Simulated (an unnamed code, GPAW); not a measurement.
# Accuracy in the optics of Ga2SeS (model structure)

How far do the settings move the optical read-outs of Ga2SeS (model structure)? The cell was made here by substitution or stacking, whether or not such a phase is known. The cell is first relaxed with the unnamed code.

Main program and level: GPAW 26.7.0; DFT, PBE, plane-wave PAW (GPAW data sets), scalar-relativistic, RPA, optical limit.

## (1) The starting structure

The cell holds 4 atoms: 1 Se, 2 Ga and 1 S. Its edges and angles: a = 3.669 Å, b = 3.669 Å, c = 33.025 Å, α = 90.0°, β = 90.0°, γ = 60.0°. The Se of the upper face replaced by S in a single layer of GaSe. Vacuum lies along c. The height across the vacuum is the one that the program set for its solve, not the one typed.

## (2) Relaxation

The structure was built or cut out here, so it is relaxed before any spectrum is computed.

This step: DFT, PBE, plane-wave PAW, default files, scalar-relativistic, relaxation (unnamed code).

The input, input.yaml:

```yaml
crystal:
  lattice:
    - [3.6689089687, -2.9e-09, 0.0]
    - [1.8344544869, 3.1773683697, 0.0]
    - [0.0, 0.0, 20.74487116]
  atoms:
    - { symbol: Se, position: [0.6666666667, 0.6666666667, 0.38882735] }
    - { symbol: Ga, position: [0.0, 0.0, 0.44290587] }
    - { symbol: Ga, position: [0.0, 0.0, 0.5570461] }
    - { symbol: S, position: [0.6666666667, 0.6666666667, 0.61117265] }
  periodic: [true, true, false]
kpoints:
  mp_grid: { grid: [7, 7, 1] }
scf:
  occupations: { method: fermi_dirac, width: 0.05 }
hamiltonian:
  xc: pbe
output:
  forces: true
  stress: true
relax:
  f_tol: 0.02
  max_steps: 50
  cell: {}
```

On the command line:

```
$ dft run input.yaml --threads 1 --pin off --max-ram 4096MiB --backend cpu --events-out ev --progress --plain --runs-dir out
```

Numbers of over 12 decimals in the logs are rounded to 6 here.

What it wrote:

```text
[...]
cell:  # Å, volume = 396.2487 Å³
    - [3.722176, -2.9646697417205273e-9, 0]
    - [1.861088, 3.223499, 0]
    - [0, 0, 33.025049]
  atoms:
    - { symbol: Se, position: [0.666667, 0.666667, 0.241251] }
    - { symbol: Ga, position: [-3.238150488705452e-17, -8.326672684688674e-17, 0.277967] }
    - { symbol: Ga, position: [-3.238150488705452e-17, -8.326672684688674e-17, 0.352774] }
    - { symbol: S, position: [0.666667, 0.666667, 0.384289] }
[key lines of the parts left out:]
SCF converged after 9 iterations
Free energy (F): -13939.635781 eV
Fermi energy:    -4.954884 eV
P = ½ c Tr σ = 0.0243 N/m
```

Wall time 33 s (1 thread of Arm Neoverse V2, shared host); peak memory 0.5 GiB.

With the open boundary the program solves in a cell lengthened to 33.0 Å along the normal; volumes below are of that cell.

Step by step:

```
step  energy less that of the first step (eV)  largest force component (eV/Å)  volume (Å³)
   1                                   0.0000                          1.2130       384.99
   2                                  -0.1188                          0.2130       391.89
   3                                  -0.1231                          0.0492       395.18
   4                                  -0.1235                          0.0050       396.25
  5*                                  -0.1240                          0.0049       396.25
```

Relaxation steps marked * repeat the geometry before them on a plane-wave basis chosen anew for their cell, so energy and pressure can jump there.

The run keeps the 6 symmetry operations that it works with, so distortions that break them were not tested.

```csv
cell as run,before,after,change
a (Å),3.669,3.722,+1.5 %
b (Å),3.669,3.722,+1.5 %
```

The atoms that moved most (Å, along periodic axes as changes of fractional coordinates times the final cell, across vacuum about the mean position):

| atom | dx | dy | dz | length |
| --- | --- | --- | --- | --- |
| Se1 | 0.000 | 0.000 | -0.099 | 0.099 |
| Ga3 | 0.000 | 0.000 | 0.095 | 0.095 |
| S4 | 0.000 | 0.000 | 0.012 | 0.012 |
| Ga2 | 0.000 | 0.000 | -0.008 | 0.008 |

The relaxed structure:

```
Se Ga S
1.0
     3.72218    0.00000    0.00000
     1.86109    3.22350    0.00000
     0.00000    0.00000   33.02505
Se Ga S
1 2 1
Cartesian
  3.7222 2.1490 7.9673
  0.0000 0.0000 9.1799
  0.0000 0.0000 11.6504
  3.7222 2.1490 12.6912
```

The relaxation ends with a largest force component of 0.0049 eV/Å.

## (3) Ground state

First the ground state: is it a metal or has it a gap?

This step: DFT, PBE, plane-wave PAW (GPAW data sets), scalar-relativistic, ground state (GPAW 26.7.0).

The cell differs from the one that the last finished run ended in (c 33.025 → 20.745 Å).

The input, gs.py:

```python
from ase import Atoms
from ase.dft.bandgap import bandgap
from gpaw import GPAW, PW, FermiDirac

atoms = Atoms(['Se', 'Ga', 'Ga', 'S'],
              cell=[[3.722175888718, -0.000000002972, 0.000000000000],
                    [1.861087946933, 3.223498875498, 0.000000000000],
                    [0.000000000000, 0.000000000000, 20.744871160000]],
              scaled_positions=[[0.666666666667, 0.666666666667, 0.386144436000],
                                [1.000000000000, 1.000000000000, 0.444594312800],
                                [1.000000000000, 1.000000000000, 0.563685269900],
                                [0.666666666667, 0.666666666667, 0.613855564000]],
              pbc=[True, True, False])
atoms.calc = GPAW(mode=PW(450), xc='PBE', kpts={'size': (7, 7, 1), 'gamma': True},
                  occupations=FermiDirac(0.05), maxiter=150, txt='gs.txt')
print('energy (eV)', atoms.get_potential_energy())
print('Fermi level (eV)', atoms.calc.get_fermi_level())
print('valence electrons', atoms.calc.get_number_of_electrons())
print('gap (eV)', bandgap(atoms.calc, output=None)[0])
print('direct gap (eV)', bandgap(atoms.calc, direct=True, output=None)[0])
atoms.calc.write('gs.gpw')
```

On the command line:

```
$ OMP_NUM_THREADS=1 python gs.py
```

What it wrote:

```text
__  _  _
 | _ |_)|_||  |
 |__||  | ||/\| - 26.7.0

Versions:
  Python: 3.12.14
  ASE:    3.29.0
  Numpy:  2.5.5
  Scipy:  1.18.1
  Libxc:  7.0.0

Input parameters:
  mode=PW(ecut=450.000000),
  kpts=MonkhorstPack(size=(7, 7, 1), gamma=True),
  maxiter=150,
  occupations=Occupations(name='fermi-dirac', width=0.05, fixmagmom=False),
  xc=XC(name='PBE')

Diagonalizing LCAO Hamiltonian
Converting LCAO to pw mode

       S
[...]
|         13 |         3.148 |     0.000 |
|         14 |         3.304 |     0.000 |

Gap: 2.032 eV
Transition (v -> c):
  (s=0, k=1, n=8, [0.14, 0.14, 0.00]) -> (s=0, k=0, n=9, [0.00, 0.00, 0.00])
Direct/indirect transitions are different
Direct gap: 2.144 eV
Transition at: (s=0, k=0, n=8, [0.00, 0.00, 0.00])
vacuum-level: 3.658  # V

--- standard output ---
energy (eV) -15.845040
Fermi level (eV) -1.305808
valence electrons 18.0
gap (eV) 2.031782
direct gap (eV) 2.143681
[key lines of the parts left out:]
Converged in 11 steps
Free energy:     -15.845040
dipole moment: (12.106216, -14.967596, -0.025262)  # |e|*Ang
```

Read-outs, printed or worked out from the files:

| Item | Value |
| --- | --- |
| energy | -15.85 eV |
| Fermi energy | -1.306 eV |
| gap on the k-mesh | 2.032 eV |
| direct gap on the mesh | 2.144 eV |
| electrons | 18 |

There is a gap, 2.03 eV on this mesh (points off the mesh can give less), so no carriers' term is needed.

## (4) Bands for the response

At the fixed density, many empty bands are solved on the mesh of the response, since the spectrum sums over them.

This step: DFT, PBE, plane-wave PAW (GPAW data sets), scalar-relativistic, bands at fixed density (GPAW 26.7.0).

The input, nscf.py:

```python
from ase.dft.bandgap import bandgap
from gpaw import GPAW, FermiDirac

calc = GPAW('gs.gpw').fixed_density(kpts={'size': (24, 24, 1), 'gamma': True}, nbands=59, convergence={'bands': 53},
                                    occupations=FermiDirac(0.001), txt='nscf.txt')
print('gap (eV)', bandgap(calc, output=None)[0])
print('direct gap (eV)', bandgap(calc, direct=True, output=None)[0])
print('top band over the Fermi level (eV)', min(calc.get_eigenvalues(kpt=k)[52] for k in range(len(calc.get_ibz_k_points()))) - calc.get_fermi_level())
calc.write('full.gpw', mode='all')
```

On the command line:

```
$ OMP_NUM_THREADS=1 python nscf.py
```

What it wrote:

```text
Diagonalizing LCAO Hamiltonian
Converting LCAO to pw mode
convergence criteria:
- Maximum integral of absolute [eigenst]ate change: 4e-08 eV^2 / valence electron
maximum number of iterations: 150

SCF iterations
|iter     |      energy | eigst |  dens |
|iter:   1||             | +3.69 |       |
|iter:   2||             | +2.31 |       |
|iter:   3||             | +1.31 |       |
[...]
|iter:  13||             | -6.90 |       |
|iter:  14||             | -7.30 |       |
|iter:  15||             | -7.71c|       |
SCF steps: 15
  __  _  _
 | _ |_)|_||  |
 |__||  | ||/\| - 26.7.0

Versions:
  Python: 3.12.14
  ASE:    3.29.0
  Numpy:  2.5.5
  Scipy:  1.18.1
  Libxc:  7.0.0

Input parameters:
  mode=PW(ecut=450.000000),
  convergence={'bands': 53},
  gpts=array([ 20,  20, 105]),
  kpts=MonkhorstPack(size=(24, 24, 1), gamma=True),
  maxiter=150,
  nbands=59,
  occupations=Occupations(name='fermi-dirac', width=0.001, fixmagmom=False),
  parallel={},
  xc=XC(name='PBE')

--- standard output ---
gap (eV) 2.026525
direct gap (eV) 2.143681
top band over the Fermi level (eV) 17.814025
```

Read-outs, printed or worked out from the files:

| Property | Result |
| --- | --- |
| gap on the k-mesh | 2.027 eV |

## (5) Dielectric function, RPA

Local fields let the induced charge screen the field inside the cell, which as a rule lowers ε, most along directions where the density is uneven.

This step: DFT, PBE, plane-wave PAW (GPAW data sets), scalar-relativistic, RPA, optical limit (GPAW 26.7.0).

The input, df.py:

```python
from gpaw.response.df import DielectricFunction

df = DielectricFunction('full.gpw', frequencies={'type': 'nonlinear', 'domega0': 0.03, 'omega2': 8},
                        ecut=50,
                        eta=0.2,
                        nbands=53,
                        truncation='2D',
                        txt='df.txt')
for direction in ['x', 'z']:
    df.get_polarizability(xc='RPA', direction=direction, filename=f'df_{direction}.csv')
```

On the command line:

```
$ OMP_NUM_THREADS=1 python df.py
```

What it wrote:

```text
Using integrator: PointIntegrator
NonLinearFrequencyDescriptor(from 0.000 to 33.644 eV, 410 points)
Nonperiodic BCs:  [False False  True]
Using integrator: PointIntegrator
NonLinearFrequencyDescriptor(from 0.000 to 33.644 eV, 410 points)
Nonperiodic BCs:  [False False  True]

Calculating chi0 body with:
    Ground state adapter containing:
    Number of spins: 1
    Number of kpoints: 576
    Number of irreducible kpoints: 61
    Number of completely occupied states: 9
    Number of partially occupied states: 9

    Linear response parametrization:
    q_c: [0.0, 0.0, 0.0]
[...]
Calculating chi0 optical extensions with:
    Ground state adapter containing:
    Number of spins: 1
    Number of kpoints: 576
    Number of irreducible kpoints: 61
    Number of completely occupied states: 9
    Number of partially occupied states: 9

    Linear response parametrization:
    Number of frequency points: 410
    Planewave cutoff: 50.0
    Number of bands: 53
    Number of planewaves: 203
    Broadening (eta): 0.2
Integrating chi0 head and wings.

Symmetries of q_c:
    Direct symmetries (Uq -> q): 6
    Indirect symmetries (TUq -> q): 6
In total 12 allowed symmetries.

61 groups of equivalent kpoints. 89.409722% reduction.

Integral kind: spectral function wings
```

Numbers from this step:

- static polarisability along x: 3.736 Å
- strongest absorbance peak: 4.784 eV
- peak absorbance: 19.52 %

Values under the direct gap are tails of Lorentzian lines. The absorbance of the free sheet, E ∥ x by photon energy; read off at these points:

```
photon energy (eV)  absorbance of the free sheet, E ∥ x (%)
              0.00                                        0
              0.50                                   0.0108
              1.00                                   0.0480
              1.50                                    0.132
              2.00                                    0.366
              2.50                                     1.25
              3.00                                     2.80
              3.50                                     6.40
              4.00                                     12.7
              4.50                                     17.5
              4.79                                     19.5
              5.00                                     18.6
              5.50                                     16.0
              6.00                                     13.8
              6.50                                     14.9
              7.00                                     14.0
              7.50                                     13.1
              8.00                                     10.4
              8.50                                     9.36
              9.00                                     7.95
              9.50                                     7.02
             10.00                                     7.36
             10.50                                     6.94
             11.00                                     5.59
             11.50                                     5.18
             12.00                                     5.13
             12.50                                     4.61
             13.00                                     3.82
             13.50                                     3.34
             14.00                                     2.97
             14.50                                     2.79
             15.00                                     2.87
             15.50                                     2.75
             16.00                                     2.76
             16.50                                     2.72
             17.00                                     2.73
             17.50                                     2.44
```

The absorbance of the free sheet, E ∥ x has its highest peak at 4.79 eV. 

## (6) Fewer bands

Transitions reach only as high as the empty bands summed, and the bands left out also lower the static response.

df.py, as its differences from that of step 5:

```diff
@@ -5,6 +5,6 @@
                         eta=0.2,
-                        nbands=53,
+                        nbands=23,
                         truncation='2D',
                         txt='df.txt')
-for direction in ['x', 'z']:
+for direction in ['x']:
     df.get_polarizability(xc='RPA', direction=direction, filename=f'df_{direction}.csv')
```

On the command line:

```
$ OMP_NUM_THREADS=1 python df.py
```

What it wrote:

```text
Using integrator: PointIntegrator
NonLinearFrequencyDescriptor(from 0.000 to 24.042 eV, 358 points)
Nonperiodic BCs:  [False False  True]
Using integrator: PointIntegrator
NonLinearFrequencyDescriptor(from 0.000 to 24.042 eV, 358 points)
Nonperiodic BCs:  [False False  True]

Calculating chi0 body with:
    Ground state adapter containing:
    Number of spins: 1
    Number of kpoints: 576
    Number of irreducible kpoints: 61
    Number of completely occupied states: 9
    Number of partially occupied states: 9

    Linear response parametrization:
    q_c: [0.0, 0.0, 0.0]
[...]
Calculating chi0 optical extensions with:
    Ground state adapter containing:
    Number of spins: 1
    Number of kpoints: 576
    Number of irreducible kpoints: 61
    Number of completely occupied states: 9
    Number of partially occupied states: 9

    Linear response parametrization:
    Number of frequency points: 358
    Planewave cutoff: 50.0
    Number of bands: 23
    Number of planewaves: 203
    Broadening (eta): 0.2
Integrating chi0 head and wings.

Symmetries of q_c:
    Direct symmetries (Uq -> q): 6
    Indirect symmetries (TUq -> q): 6
In total 12 allowed symmetries.

61 groups of equivalent kpoints. 89.409722% reduction.

Integral kind: spectral function wings
```

This step gave:

```
static polarisability along x : 3.704 Å
strongest absorbance peak     : 4.783 eV
peak absorbance               : 19.28 %
```

The runs together. Absorbance of the free sheet against photon energy; read off at these points:

| photon energy (eV) | base run (%) | fewer bands (%) |
| --- | --- | --- |
| 0.00 | 0 | 0 |
| 0.50 | 0.0108 | 0.0108 |
| 1.00 | 0.0480 | 0.0478 |
| 1.50 | 0.132 | 0.132 |
| 2.00 | 0.366 | 0.365 |
| 2.50 | 1.25 | 1.25 |
| 3.00 | 2.80 | 2.79 |
| 3.50 | 6.40 | 6.37 |
| 4.00 | 12.7 | 12.6 |
| 4.50 | 17.5 | 17.4 |
| 4.79 | 19.5 | 19.3 |
| 5.00 | 18.6 | 18.4 |
| 5.50 | 16.0 | - |
| 6.00 | 13.8 | - |
| 6.50 | 14.9 | - |
| 7.00 | 14.0 | - |
| 7.50 | 13.1 | - |
| 8.00 | 10.4 | - |
| 8.50 | 9.36 | - |
| 9.00 | 7.95 | - |
| 9.50 | 7.02 | - |
| 10.00 | 7.36 | - |
| 10.50 | 6.94 | - |
| 11.00 | 5.59 | - |
| 11.50 | 5.18 | - |
| 12.00 | 5.13 | - |
| 12.50 | 4.61 | - |
| 13.00 | 3.82 | - |
| 13.50 | 3.34 | - |
| 14.00 | 2.97 | - |
| 14.50 | 2.79 | - |
| 15.00 | 2.87 | - |
| 15.50 | 2.75 | - |
| 16.00 | 2.76 | - |
| 16.50 | 2.72 | - |
| 17.00 | 2.73 | - |
| 17.50 | 2.44 | - |

The static polarisability goes from 3.74 to 3.70 Å.

[end of part 1 of 2]

[Machine, clock and banner lines and Python warnings are left out of the logs.]

[Logs are printed without paths, hosts, clocks, repeated set-up lines and the standing remarks that a program may print on its own settings, such as how far it seeks lower states.]

[Hosts, paths, dates, database ids (printed as entryN), source tags and the programs' standing remarks are cut or masked in the printed files.]
